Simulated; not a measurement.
## Charge state +2 of V_O (site 1) in HfO2 (P2_1/c)

Wanted: the geometry of V_O (site 1) at charge +2 in HfO2 (P2_1/c), and the states that it brings. We take a cell of 48 host atoms with 1 O taken out.

Program: an electronic-structure code. Level of theory: plane-wave PAW DFT, r2SCAN; relaxation and single points of a defect supercell at fixed charge in a uniform background. Results are calculated unless marked as measured.

### Step 1. The structure

The cell holds 47 atoms: 16 Hf and 31 O. Its edges and angles: a = 9.485 Å, b = 8.494 Å, c = 9.485 Å, α = 110.9°, β = 113.8°, γ = 108.0°. It derives from HfO2 (space group P2_1/c). Nearest the centre at fractional (0.618, 0.463, 0.603): Hf15 at 2.14 Å, Hf10 at 2.16 Å, Hf3 at 2.24 Å, Hf8 at 2.25 Å, O43 at 2.53 Å, O24 at 2.57 Å, O17 at 2.65 Å, O20 at 2.65 Å. The cell carries charge +2.

Screening for the image-charge correction: ε∞ = principal values (4.69, 5.07, 5.10), ε0 = principal values (14.94, 18.84, 20.97), from a response run on this crystal (DFPT, PBEsol) at that run's own cell.

The cell's shortest repeat is 8.5 Å.

### Step 2. Geometry, r2SCAN

Each atom starts 0.05 Å or so off its site in a random direction. Forces are taken at one point at (¼, ¼, ¼). The cell holds 2 electrons fewer than the neutral one, with a uniform background that keeps it neutral on the whole.

Input file qp2.relax/input.yaml:

```yaml
crystal:
  lattice:
    - [-5.98994583, 5.18131446, 5.21944673]
    - [4.23950636, -5.18131446, 5.22822711]
    - [5.98994583, 5.18131446, -5.21944673]
  atoms:
    - { symbol: Hf, position: [0.08321707, 0.4922194, 0.86717502] }
    - { symbol: Hf, position: [0.08321707, 0.9922194, 0.36717502] }
    - { symbol: Hf, position: [0.58321707, 0.4922194, 0.36717502] }
    - { symbol: Hf, position: [0.58321707, 0.9922194, 0.86717502] }
    - { symbol: Hf, position: [0.37495562, 0.2577806, 0.84099766] }
    - { symbol: Hf, position: [0.37495562, 0.7577806, 0.34099766] }
    - { symbol: Hf, position: [0.87495562, 0.2577806, 0.34099766] }
    - { symbol: Hf, position: [0.87495562, 0.7577806, 0.84099766] }
    - { symbol: Hf, position: [0.41678293, 0.0077806, 0.13282498] }
    - { symbol: Hf, position: [0.41678293, 0.5077806, 0.63282498] }
    - { symbol: Hf, position: [0.91678293, 0.0077806, 0.63282498] }
    - { symbol: Hf, position: [0.91678293, 0.5077806, 0.13282498] }
    - { symbol: Hf, position: [0.12504438, 0.2422194, 0.15900234] }
    - { symbol: Hf, position: [0.12504438, 0.7422194, 0.65900234] }
    - { symbol: Hf, position: [0.62504438, 0.2422194, 0.65900234] }
    - { symbol: Hf, position: [0.62504438, 0.7422194, 0.15900234] }
    - { symbol: O, position: [0.36039679, 0.2132095, 0.5951843] }
    - { symbol: O, position: [0.36039679, 0.7132095, 0.0951843] }
    - { symbol: O, position: [0.86039679, 0.2132095, 0.0951843] }
    - { symbol: O, position: [0.86039679, 0.7132095, 0.5951843] }
    - { symbol: O, position: [0.3819748, 0.0367905, 0.89718728] }
    - { symbol: O, position: [0.3819748, 0.5367905, 0.39718728] }
    - { symbol: O, position: [0.8819748, 0.0367905, 0.39718728] }
    - { symbol: O, position: [0.8819748, 0.5367905, 0.89718728] }
    - { symbol: O, position: [0.13960321, 0.2867905, 0.4048157] }
    - { symbol: O, position: [0.13960321, 0.7867905, 0.9048157] }
    - { symbol: O, position: [0.63960321, 0.2867905, 0.9048157] }
    - { symbol: O, position: [0.63960321, 0.7867905, 0.4048157] }
    - { symbol: O, position: [0.1180252, 0.4632095, 0.10281272] }
    - { symbol: O, position: [0.1180252, 0.9632095, 0.60281272] }
    - { symbol: O, position: [0.6180252, 0.4632095, 0.60281272] }
    - { symbol: O, position: [0.6180252, 0.9632095, 0.10281272] }
    - { symbol: O, position: [0.33886933, 0.20710291, 0.20170908] }
    - { symbol: O, position: [0.33886933, 0.70710291, 0.70170908] }
    - { symbol: O, position: [0.83886933, 0.20710291, 0.70170908] }
    - { symbol: O, position: [0.83886933, 0.70710291, 0.20170908] }
    - { symbol: O, position: [0.49460617, 0.04289709, 0.38176642] }
    - { symbol: O, position: [0.49460617, 0.54289709, 0.88176642] }
    - { symbol: O, position: [0.99460617, 0.04289709, 0.88176642] }
    - { symbol: O, position: [0.99460617, 0.54289709, 0.38176642] }
    - { symbol: O, position: [0.16113067, 0.29289709, 0.79829092] }
    - { symbol: O, position: [0.16113067, 0.79289709, 0.29829092] }
    - { symbol: O, position: [0.66113067, 0.29289709, 0.29829092] }
    - { symbol: O, position: [0.66113067, 0.79289709, 0.79829092] }
    - { symbol: O, position: [0.00539383, 0.45710291, 0.61823358] }
    - { symbol: O, position: [0.00539383, 0.95710291, 0.11823358] }
    - { symbol: O, position: [0.50539383, 0.45710291, 0.11823358] }
    - { symbol: O, position: [0.50539383, 0.95710291, 0.61823358] }
  supercell: [1, 1, 1]
  defects: [{ vacancy: 30 }]
total_charge: 2
basis:
  ecutwfc: 500
  xc_grid: 2
hamiltonian:
  xc: r2scan
  pseudopotentials: { kind: paw, paw: { folder: soft_1 } }
kpoints:
  mp_grid: { grid: [1, 1, 1], shift: [0.25, 0.25, 0.25] }
scf:
  occupations: { method: fixed }
  max_iter: 80
output:
  forces: true
  charged_corrections:
    epsilon: [[5.04, 0.0, 0.14], [0.0, 5.07, 0.0], [0.14, 0.0, 4.75]]
    static_epsilon: [[20.65, 0.0, 1.35], [0.0, 18.84, 0.0], [1.35, 0.0, 15.26]]
relax:
  f_tol: 0.02
  max_steps: 80
  random_displacement: { amplitude: 0.05, seed: 6016 }
checkpoint:
  write: "../qp2.relax.run"
  compress: false
  write_wavefunctions: true
  write_every: 100000
```

Command:

```sh
> dft run input.yaml --threads 4 --pin off --max-ram 15073MiB --backend cpu --events-out ev --progress --plain --runs-dir out
```

Numbers of over 12 decimals in the logs are rounded to 6 here.

Log:

```text
[... repeated set-up lines and file paths are left out, and long positions are rounded to six places ...]
Engine: dft, aarch64-unknown-linux-gnu
Pseudopotentials: kind: paw
Pseudopotential: Hf, paw, valence charge 26, recommended cutoff 500 eV (meta_gga), soft_1/Hf.paw
Pseudopotential: O, paw, valence charge 6, recommended cutoff 500 eV (meta_gga), soft_1/O.paw
Functional definition: r2SCAN
  parameter k0 = 0.174
  parameter k1 = 0.065
  parameter a1 = 4.9479
  exchange = r2scan_x(k0 = k0, k1 = k1, a1 = a1)
  correlation = r2scan_c
Crystal: 47 atoms, lattice volume = 553.827 Å³
Basis set: ecut = 500 eV, 14069 PW (Γ), exchange–correlation on 144×128×144 points (8 copies of the dense FFT grid, shifted against one another)
Bands: 360, of which v1, the nominal top of the filled ones, is band 300 counted from 1 (299 counted from 0)
Symmetry: 1 space group operations
k-points: 1
Non-local potential: Hf, projectors of the file, l = 0: 3, l = 1: 2, l = 2: 2, l = 3: 3
Non-local potential: O, projectors of the file, l = 0: 2, l = 1: 2, l = 2: 1
PAW form: soft (Blöchl's): semilocal exchange-correlation on the pseudo side does not see the compensation charge
PAW frozen core: Hf, regenerated for the run's functional (the file was generated under x = pbe(κ = 0.804, μ = 0.219515), c = pbe(β = 0.066725))
PAW frozen core: O, regenerated for the run's functional (the file was generated under x = pbe(κ = 0.804, μ = 0.219515), c = pbe(β = 0.066725))
PAW one-centre angular grid: Hf, 974 points (default); XC on 224 Gauss nodes
PAW one-centre angular grid: O, 302 points (default); XC on 160 Gauss nodes
Initial density: superposition of atomic densities (chi_scale 0.1, normalization cell, long waves kept (reshape's long-wave potential 0.23 eV rms))
Initial wavefunctions: pseudopotential atomic-orbital guess
Functional: x = r2scan, c = r2scan; τ floored in thin density (d = 2e-4 eV/Å³)
SCF iter   1: F=—  HF=-269501.741694 eV  |F-HF|=—  |Δ(HF+E_count)|=         —  Δρ=1.03e-1  dr2=4.95e1  dr2_τ=2.52e0  ethr=3.10e-3  ⟨swp⟩=5.0  Hψ=984  notcnv=0  defer=56
preconditioner: auto → Resta (q_TF=auto, 2.765 Å⁻¹)  ε∞=4.4  [insulator: Δε(μ)=1.393 eV  Ē_g=20.259 eV  n_scr=202 (ndim 8)  ℏωp=37.6 eV  f_vac=0.009  ε∞_Penn≈4.4]
SCF iter   2: F=—  HF=-269491.726219 eV  |F-HF|=—  |Δ(HF+E_count)|=    1.00e1  Δρ=4.86e-2  dr2=1.26e1  dr2_τ=8.45e-1  ethr=3.10e-3  ⟨swp⟩=3.0  Hψ=706  notcnv=0  defer=58
SCF iter   3: F=—  HF=-269489.833773 eV  |F-HF|=—  |Δ(HF+E_count)|=    1.89e0  Δρ=2.57e-2  dr2=3.41e0  dr2_τ=3.13e-1  ethr=2.10e-3  ⟨swp⟩=3.0  Hψ=543  notcnv=0  defer=58
SCF iter   4: F=—  HF=-269489.162545 eV  |F-HF|=—  |Δ(HF+E_count)|=   6.71e-1  Δρ=8.72e-3  dr2=3.03e-1  dr2_τ=2.08e-2  ethr=5.69e-4  ⟨swp⟩=3.0  Hψ=610  notcnv=0  defer=58
SCF iter   5: F=—  HF=-269489.306928 eV  |F-HF|=—  |Δ(HF+E_count)|=   1.44e-1  Δρ=3.95e-3  dr2=8.36e-2  dr2_τ=1.17e-2  ethr=5.05e-5  ⟨swp⟩=2.0  Hψ=542  notcnv=0  defer=58
SCF iter   6: F=—  HF=-269489.281623 eV  |F-HF|=—  |Δ(HF+E_count)|=   2.53e-2  Δρ=7.58e-4  dr2=3.60e-3  dr2_τ=4.02e-4  ethr=1.39e-5  ⟨swp⟩=3.0  Hψ=607  notcnv=0  defer=58
SCF iter   7: F=—  HF=-269489.287469 eV  |F-HF|=—  |Δ(HF+E_count)|=   5.85e-3  Δρ=5.44e-4  dr2=1.47e-3  dr2_τ=1.56e-4  ethr=6.00e-7  ⟨swp⟩=2.0  Hψ=662  notcnv=0  defer=58
SCF iter   8: F=—  HF=-269489.287283 eV  |F-HF|=—  |Δ(HF+E_count)|=   1.86e-4  Δρ=2.57e-4  dr2=3.63e-4  dr2_τ=3.11e-5  ethr=2.44e-7  ⟨swp⟩=2.0  Hψ=606  notcnv=0  defer=58
SCF iter   9: F=—  HF=-269489.287181 eV  |F-HF|=—  |Δ(HF+E_count)|=   1.03e-4  Δρ=8.33e-5  dr2=3.11e-5  dr2_τ=3.11e-6  ethr=6.05e-8  ⟨swp⟩=2.0  Hψ=605  notcnv=0  defer=58
SCF iter  10: F=—  HF=-269489.287200 eV  |F-HF|=—  |Δ(HF+E_count)|=   1.94e-5  Δρ=5.04e-5  dr2=1.18e-5  dr2_τ=1.45e-6  ethr=1.67e-9  ⟨swp⟩=5.0  Hψ=1271  notcnv=0
SCF iter  11: F=-269489.287199 eV  HF=-269489.287199 eV  |F-HF|=5.23e-8  |Δ(HF+E_count)|=   9.09e-7  Δρ=1.19e-5  dr2=6.78e-7  dr2_τ=6.31e-8  ethr=1.67e-9  ⟨swp⟩=4.0  Hψ=1246  notcnv=0
SCF 1 converged in 11 iterations: F = -269489.287199 eV  dr2 = 6.78e-7
  greatest PAW one-centre occupation: 0.999 electrons in one spin orbital (limit 2), on the Hf atom at site 1 (counted from 0), in its partial waves of l = 3
relax step   1: F+E_penalty+E_count = -269489.28719938 eV  Δ(F+E_penalty+E_count) = +0.000e0 eV  max|allowed force component| = 3.109e0 eV/Å  Δτ_max = 0.0000 Å  (11 SCF iters, dr2 threshold 1.00e-5 eV, accepted)
[... the SCF cycles and remarks between the steps are left out from here to the last step ...]
relax step   2: F+E_penalty+E_count = -269492.19885975 eV  Δ(F+E_penalty+E_count) = -2.912e0 eV  max|allowed force component| = 1.034e0 eV/Å  Δτ_max = 0.1901 Å  (8 SCF iters, dr2 threshold 1.00e-4 eV, accepted)
relax step   3: F+E_penalty+E_count = -269492.66124235 eV  Δ(F+E_penalty+E_count) = -4.624e-1 eV  max|allowed force component| = 1.940e-1 eV/Å  Δτ_max = 0.2000 Å  (7 SCF iters, dr2 threshold 6.68e-5 eV, accepted)
relax step   4: F+E_penalty+E_count = -269492.68225027 eV  Δ(F+E_penalty+E_count) = -2.101e-2 eV  max|allowed force component| = 5.564e-2 eV/Å  Δτ_max = 0.0410 Å  (7 SCF iters, dr2 threshold 2.35e-6 eV, accepted)
SCF iter   1: F=—  HF=-269492.678062 eV  |F-HF|=—  |Δ(HF+E_count)|=         —  Δρ=1.06e-3  dr2=4.00e-3  dr2_τ=3.82e-2  ethr=6.62e-6  ⟨swp⟩=5.0  Hψ=780  notcnv=0  defer=58
SCF iter   2: F=—  HF=-269492.682817 eV  |F-HF|=—  |Δ(HF+E_count)|=   4.75e-3  Δρ=5.07e-4  dr2=8.10e-4  dr2_τ=7.79e-5  ethr=6.67e-7  ⟨swp⟩=2.0  Hψ=702  notcnv=0  defer=58
SCF iter   3: F=—  HF=-269492.682724 eV  |F-HF|=—  |Δ(HF+E_count)|=   9.23e-5  Δρ=1.64e-4  dr2=7.70e-5  dr2_τ=9.46e-6  ethr=1.35e-7  ⟨swp⟩=2.0  Hψ=593  notcnv=0  defer=58
SCF iter   4: F=—  HF=-269492.683856 eV  |F-HF|=—  |Δ(HF+E_count)|=   1.13e-3  Δρ=6.98e-5  dr2=1.88e-5  dr2_τ=2.34e-6  ethr=1.28e-8  ⟨swp⟩=2.0  Hψ=606  notcnv=0  defer=54
SCF iter   5: F=—  HF=-269492.683854 eV  |F-HF|=—  |Δ(HF+E_count)|=   1.74e-6  Δρ=1.84e-5  dr2=1.62e-6  dr2_τ=2.50e-7  ethr=3.14e-9  ⟨swp⟩=2.0  Hψ=600  notcnv=0  defer=54
SCF iter   6: F=—  HF=-269492.683853 eV  |F-HF|=—  |Δ(HF+E_count)|=   1.10e-6  Δρ=1.16e-5  dr2=5.51e-7  dr2_τ=4.09e-8  ethr=2.71e-10  ⟨swp⟩=3.0  Hψ=612  notcnv=0  defer=54
SCF iter   7: F=—  HF=-269492.683853 eV  |F-HF|=—  |Δ(HF+E_count)|=   1.33e-7  Δρ=5.31e-6  dr2=1.15e-7  dr2_τ=1.63e-8  ethr=9.19e-11  ⟨swp⟩=2.0  Hψ=591  notcnv=0  defer=54
SCF iter   8: F=-269492.683853 eV  HF=-269492.683853 eV  |F-HF|=2.50e-9  |Δ(HF+E_count)|=   3.20e-8  Δρ=1.56e-6  dr2=9.86e-9  dr2_τ=8.38e-10  ethr=1.67e-11  ⟨swp⟩=4.0  Hψ=1257  notcnv=0
SCF 5 converged in 8 iterations: F = -269492.683853 eV  dr2 = 9.86e-9
relax step   5: F+E_penalty+E_count = -269492.68385317 eV  Δ(F+E_penalty+E_count) = -1.603e-3 eV  max|allowed force component| = 1.433e-2 eV/Å  Δτ_max = 0.0120 Å  (8 SCF iters, accepted)
NSCF: frozen V_eff on 1 k-points
the band table was solved once a step of the walk had ended and its energy, with any forces and stress, was formed, with the checks that follow a solve (1367 applications of the Hamiltonian). They found nothing against the state; [...]
iter 1 solved again at ethr=1.65e-12 eV; its pass at ethr=3.10e-3 eV (dr2=9.93e-9 eV) is discarded
SCF iter   1: F=—  HF=-269492.683853 eV  |F-HF|=—  |Δ(HF+E_count)|=         —  Δρ=1.56e-6  dr2=9.86e-9  dr2_τ=8.38e-10  ethr=1.65e-12  ⟨swp⟩=2.0  Hψ=1299  notcnv=0
SCF iter   2: F=-269492.683853 eV  HF=-269492.683853 eV  |F-HF|=6.98e-10  |Δ(HF+E_count)|=   3.03e-9  Δρ=9.51e-7  dr2=4.26e-9  dr2_τ=2.04e-10  ethr=1.64e-12  ⟨swp⟩=3.0  Hψ=912  notcnv=0
SCF 6 converged in 2 iterations: F = -269492.683853 eV  dr2 = 4.26e-9
NSCF: frozen V_eff on 1 k-points
the band table was solved once a step of the walk had ended and its energy, with any forces and stress, was formed, with the checks that follow a solve (989 applications of the Hamiltonian). They found nothing against the state; [...]
SCF converged after 2 iterations
Free energy (F): -269492.683853 eV
Harris-Foulkes:  -269492.683853 eV  (|F-HF|=6.98e-10)
Internal energy: -269492.683853 eV  (E = F + TS)
E sigma→0 (E₀):  -269492.683853 eV
Fermi energy:    12.156269 eV
--- Per-component energies (eV) ---
  E_band       = -1247.235672
  E_kinetic    = 11723.327880
  E_local      = -119281.581962  (includes V_loc(G=0)·N_el)
  E_nonlocal   = 2576.675089
  E_hartree    = 56713.337705
  E_xc         = -6223.502212
  E_vxc        = -7641.258458  (∫ρ·V_xc dr)
  E_paw        = -128677.582337  (= ΣΔE_a)
  E_vpaw       = -2473.680437  (= ΣTr[D̂ρ^β])
  E_aug_tail   = 0.009847  (compensation charges beyond the density's cutoff)
  E_vtau       = 422.597509  (kinetic-family band-sum trace: ∫τ·v_τ [+ j·A + Jᵃ·Aᵃ] dr)
  E_ewald      = -86327.522554
  E_core_change = 4.154691  (= ΣΔE_core)
  E_smearing   = -0.000000  (= −TS)
  E_closure    = -0.000000  (closes the sum)
  E_deformation_potential = 44.022885  (in the stress; not in F)
  Σ components = -269492.683853   (vs F -269492.683853, Δ=0.00e0)
--- Forces (eV/Å), atoms counted from 1 ---
  atom   1  Hf    -0.00167086    -0.00162010    -0.00158677
  atom   2  Hf     0.00511521     0.00228867     0.00375877
  atom   3  Hf     0.00112111     0.00403007    -0.00450987
  [... 4 atoms left out ...]
  atom   8  Hf     0.01119672     0.00638256     0.01428673
  [... 1 atom left out ...]
  atom  10  Hf     0.00165160    -0.00082710    -0.00225059
  [... 4 atoms left out ...]
  atom  15  Hf    -0.01178115    -0.00173721    -0.00661918
  [... 1 atom left out ...]
  atom  17  O     -0.00094763    -0.00408735    -0.00377899
  [... 2 atoms left out ...]
  atom  20  O      0.00064534    -0.00188419     0.00014316
  [... 1 atom left out ...]
  atom  22  O      0.00451925    -0.00397198     0.00079154
  [... 1 atom left out ...]
  atom  24  O      0.00025168    -0.00148588    -0.00221140
  [... 11 atoms left out ...]
  atom  36  O      0.00311595     0.00329148    -0.00020256
  [... 6 atoms left out ...]
  atom  43  O     -0.00760031     0.00387371     0.00043875
  [... 4 atoms left out ...]
  max |Σ_I F_I| component: 7.02e-4 eV/Å
--- Charged-cell corrections in eV (Makov–Payne, q = +2.000 e, ε = [[20.650, 0.000, 1.350], [0.000, 18.840, 0.000], [1.350, 0.000, 15.260]]) ---
  F (periodic)     = -269492.683853  (uncorrected; the corrections below are reported, never added to it)
  E_corr1          = +0.557658  (monopole, q²α_M/2ε̄L, of the cell on which ε is isotropic)
  F Makov-Payne    = -269492.126195  (F + E_corr1; no measured alignment; for a localised charge, not one spread in a band: unchecked)
  no potential alignment in this run, which stands beside a crystal: run the host's input off dft write-host-input, and read the two finished runs by dft place-levels (neither reads a slab, a wire or a sheet, whose cell leaves a vacuum)
--- Band table (eV) ---
  k-point 0: bands = ["-49.7135", "-49.5085", "-49.5031", "-49.4942", [... 352 left out ...] "21.4574", "21.4962", "21.5770", "21.6736"]
--- Relaxed structure (5 steps of the walk, 5 accepted, 0 SCFs on fresh bases) ---
  F+E_penalty+E_count = -269492.68385317 eV   max|allowed force component| = 1.433e-2 eV/Å
  atoms:
    - { symbol: Hf, position: [0.080043, 0.488004, 0.861993] }
    - { symbol: Hf, position: [0.085585, 0.994623, 0.370025] }
    - { symbol: Hf, position: [0.579399, 0.490673, 0.348770] }
    [... 4 atoms left out ...]
    - { symbol: Hf, position: [0.894591, 0.780789, 0.860032] }
    [... 1 atom left out ...]
    - { symbol: Hf, position: [0.400352, 0.514138, 0.636646] }
    [... 4 atoms left out ...]
    - { symbol: Hf, position: [0.620965, 0.216396, 0.659010] }
    [... 1 atom left out ...]
    - { symbol: O, position: [0.374246, 0.224903, 0.593697] }
    [... 2 atoms left out ...]
    - { symbol: O, position: [0.850304, 0.703813, 0.596263] }
    [... 1 atom left out ...]
    - { symbol: O, position: [0.386957, 0.534237, 0.400114] }
    [... 1 atom left out ...]
    - { symbol: O, position: [0.846533, 0.519896, 0.852901] }
    [... 11 atoms left out ...]
    - { symbol: O, position: [0.493972, 0.042020, 0.383881] }
    [... 6 atoms left out ...]
    - { symbol: O, position: [0.653482, 0.761751, 0.778433] }
    [... 4 atoms left out ...]
```

Elapsed: 1.9 min, on 4 threads of Arm Neoverse V2, shared host; peak memory 1.9 GiB.

The steps of the relaxation:

```csv
step,energy less that of the first step (eV),largest force component (eV/Å)
1,0.0000,3.1092
2,-2.9117,1.0339
3,-3.3740,0.1940
4,-3.3951,0.0556
5,-3.3967,0.0143
```

The atoms that moved most (Å, from the sites as typed, ahead of the random displacement, the mean shift of all atoms taken out):

```csv
atom,dx,dy,dz,length
O24,-0.121,-0.322,-0.039,0.346
O43,-0.202,0.023,-0.096,0.225
Hf15,-0.082,0.117,-0.153,0.209
Hf10,0.152,-0.094,-0.070,0.192
Hf8,0.097,0.085,0.126,0.181
Hf3,-0.091,-0.103,0.071,0.155
O17,-0.039,0.007,0.144,0.149
O47,-0.051,0.085,-0.050,0.111
```

The largest force component ends at 0.0143 eV/Å, within the tolerance of 0.02 eV/Å. The energy fell by 3.40 eV, counted from the randomly displaced start.

The atoms nearest to the centre after the run:

```csv
atom,distance (Å)
O24,2.225
O43,2.308
Hf15,2.346
Hf10,2.354
Hf3,2.395
Hf8,2.423
O17,2.503
O20,2.539
```

(Part 1 of 2 ends here.)

[Logs are printed without paths, hosts, clocks, repeated set-up lines and the standing remarks that a program may print on its own settings, such as how far it seeks lower states.]

[Hosts, paths, dates, database ids (printed as entryN), source tags and the programs' standing remarks are cut or masked in the printed files.]

[A defect's name tells the site on which it was built; relaxed atoms can leave that site.]

[For some hosts the program warned that the k-mesh of the response run may be too coarse for force constants and the static dielectric constant; such warnings are not shown here.]
